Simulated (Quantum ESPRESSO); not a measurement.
# E(M) of FeAgO2, part 2 of 2

Aim: the energy of FeAgO2 as a function of the total spin moment of its primitive cell.

Quantum ESPRESSO 7.5; LDA; plane waves with GBRV 1.5 LDA potentials, no spin-orbit coupling.

So far, absolute magnetization (μB): step 2 (the free run) 3.77; step 4 (Kohn–Sham states 35, tot magnetization 0.848, fixed moment …) 0.973.

## (5) Moment fixed at 1.696 μB

Contents of pw.in:

```
&CONTROL
  calculation = 'scf'
  prefix = 'pwscf'
  outdir = './tmp'
  pseudo_dir = './pseudo'
  disk_io = 'nowf'
/
&SYSTEM
  ibrav = 0
  nat = 4
  ntyp = 3
  ecutwfc = 40
  ecutrho = 280
  nbnd = 36
  occupations = 'smearing'
  smearing = 'fd'
  degauss = 0.00999582
  nspin = 2
  starting_magnetization(1) = 0.106
  starting_magnetization(2) = 0
  starting_magnetization(3) = 0
  tot_magnetization = 1.696
/
&ELECTRONS
  conv_thr = 8d-09
  electron_maxstep = 150
  mixing_beta = 0.3
/
ATOMIC_SPECIES
Fe     55.8450 fe_lda_v1.5.uspp.F.UPF
Ag    107.8682 ag_lda_v1.4.uspp.F.UPF
O      15.9990 o_lda_v1.2.uspp.F.UPF
CELL_PARAMETERS bohr
   2.8715333327    1.6578805425   11.7100028857
  -2.8715333327    1.6578805425   11.7100028857
   0.0000000000   -3.3157610852   11.7100028857
ATOMIC_POSITIONS crystal
Fe      0.5000000000    0.5000000000    0.5000000000
Ag      0.0000000000    0.0000000000    0.0000000000
O       0.1112000000    0.1112000000    0.1112000000
O       0.8888000000    0.8888000000    0.8888000000
K_POINTS automatic
8 8 8 0 0 0
```

The run is started by

```
$ OMP_NUM_THREADS=1 mpirun -n 2 pw.x -nk 2 -in pw.in > pw.out
```

What it wrote:

```text
     [... lines left out ...]
Program PWSCF v.7.5 starts
     [... lines left out ...]
     number of atoms/cell      =            4
     [... lines left out ...]
     number of electrons       =        47.00 (up:  24.35, down:  22.65)
     number of Kohn-Sham states=           36
     kinetic-energy cutoff     =      40.0000  Ry
     charge density cutoff     =     280.0000  Ry
     scf convergence threshold =      8.0E-09
     [... lines left out ...]
     12 Sym. Ops., with inversion, found
     [... lines left out ...]
     number of k points=    65  Fermi-Dirac smearing, width (Ry)=  0.0100
     [... lines left out ...]
     iteration # 16     ecut=    40.00 Ry     beta= 0.30
     [... lines left out ...]
     Magnetic moment per site  (integrated on atomic sphere of radius R)
     atom   1 (R=0.130)  charge= 13.2472  magn=  1.5756
     atom   2 (R=0.132)  charge= 15.3240  magn= -0.0066
     atom   3 (R=0.130)  charge=  5.4613  magn= -0.0139
     atom   4 (R=0.130)  charge=  5.4613  magn= -0.0139
     [... lines left out ...]
     the spin up/dw Fermi energies are    11.5557   11.5807 ev
!    total energy              =    -610.51280561 Ry
     estimated scf accuracy    <          6.1E-09 Ry
     smearing contrib. (-TS)   =      -0.01913354 Ry
     [... lines left out ...]
     total magnetization       =     1.70 Bohr mag/cell
     absolute magnetization    =     1.79 Bohr mag/cell
     convergence has been achieved in  16 iterations
```

Run time: 6.4 min. Hardware: 2 MPI ranks of Intel Xeon Platinum 8259CL at 2.50GHz (Skylake/Cascade Lake), shared host; peak memory 0.35 GiB; 13 min of CPU time.

This step gave:

```
magnetization                                 : 1.696 μB
absolute magnetization                        : 1.793 μB
half the difference of the two Fermi energies : -12.5 meV
largest moment                                : 1.576 μB
```

## (6) Moment fixed at 5.087 μB

Edit pw.in of step 5 so:

```diff
@@ -13,3 +13,3 @@
   ecutrho = 280
-  nbnd = 36
+  nbnd = 37
   occupations = 'smearing'
@@ -18,6 +18,6 @@
   nspin = 2
-  starting_magnetization(1) = 0.106
+  starting_magnetization(1) = 0.3179
   starting_magnetization(2) = 0
   starting_magnetization(3) = 0
-  tot_magnetization = 1.696
+  tot_magnetization = 5.087
 /
```

What it wrote:

```text
     [... lines left out ...]
Program PWSCF v.7.5 starts
     [... lines left out ...]
     number of atoms/cell      =            4
     [... lines left out ...]
     number of electrons       =        47.00 (up:  26.04, down:  20.96)
     number of Kohn-Sham states=           37
     kinetic-energy cutoff     =      40.0000  Ry
     charge density cutoff     =     280.0000  Ry
     scf convergence threshold =      8.0E-09
     [... lines left out ...]
     12 Sym. Ops., with inversion, found
     [... lines left out ...]
     number of k points=    65  Fermi-Dirac smearing, width (Ry)=  0.0100
     [... lines left out ...]
     iteration # 11     ecut=    40.00 Ry     beta= 0.30
     [... lines left out ...]
[key lines of the parts left out:]
total energy              =    -610.49736173 Ry
total magnetization       =     5.09 Bohr mag/cell
```

It took 6.2 min on 2 MPI ranks; peak memory 0.42 GiB.

Residual by cycle:

cycle, log10 residual and a bar from the least value:
```
        1        2.7 ############################
        2        3.1 ##############################
        3        1.8 #######################
        4        1.0 ###################
        5        0.7 #################
        6        0.4 ###############
        7       -0.9 ########
        8       -1.6 ####
        9       -2.3 #
       10       -2.4
```

The run was cut off at its time limit.

After 10 cycles the residual stands at 0.0042.

## (7) All moments

The runs not shown differ in the target, the start and the number of states alone. The point at 3.77 μB is the free run, entered with slope zero.

Energy over the lowest against total spin moment:

```
total spin moment (μB a cell)  energy over the lowest (meV a cell)
                         0.00                                  208
                         0.85                                  117
                         1.70                                 56.7
                         2.54                                 37.6
                         3.39                                 5.78
                         3.77                                    0
                         4.24                                 13.8
```

dE/dM against total spin moment:

```
total spin moment (μB a cell)  dE/dM (meV/μB)
                         0.00         -0.0199
                         0.85            -177
                         1.70           -12.5
                         2.54           -36.4
                         3.39           -27.8
                         3.77               0
                         4.24            65.9
```

Largest site moment against total spin moment:

```
total spin moment (μB a cell)  largest site moment (μB)
                         0.00                    5.6e-5
                         0.85                     0.826
                         1.70                      1.58
                         2.54                      2.27
                         3.39                      2.88
                         3.77                      3.12
                         4.24                      3.39
```

## (8) Results

```json
{
 "moment of the free run": "3.77 μB a cell",
 "energy at zero total moment": "208 meV a cell over the lowest",
 "ΔE/ΔM² from the lowest point to 4.24 and to 3.39 μB": "62 and 41 meV/μB²"
}
```

**Reading.** At zero total moment the site moments vanish, so the 208 meV a cell is the energy of forming them. The points show one minimum alone. No converged point was had at 5.087 μB. The cell holds one seeded atom, so opposed orders, which may lie lower, cannot form in it. Energies are free energies at an electronic temperature of 1580 K, which lowers moments and differences where the moments are itinerant. No Hubbard term acts here. In such compounds local and semilocal functionals without one often delocalise the d electrons, and can shrink or lose moments and miss the size, sign and order of the couplings. The smearing term is large for its width, so states at the Fermi level are partly filled: at this level the cell is a metal or has a gap of a few widths at most.

[Logs and program files are shortened in this print: banners, set-up blocks, solver, clock and traceback lines can be left out without a mark of their own.]

[Logs are printed without paths, hosts, clocks, repeated set-up lines and the standing remarks that a program may print on its own settings, such as how far it seeks lower states.]

[Hosts, paths, dates, database ids (printed as entryN), source tags and the programs' standing remarks are cut or masked in the printed files.]

[Where a cell is said to come from a database of computed structures, the database is the Materials Project.]
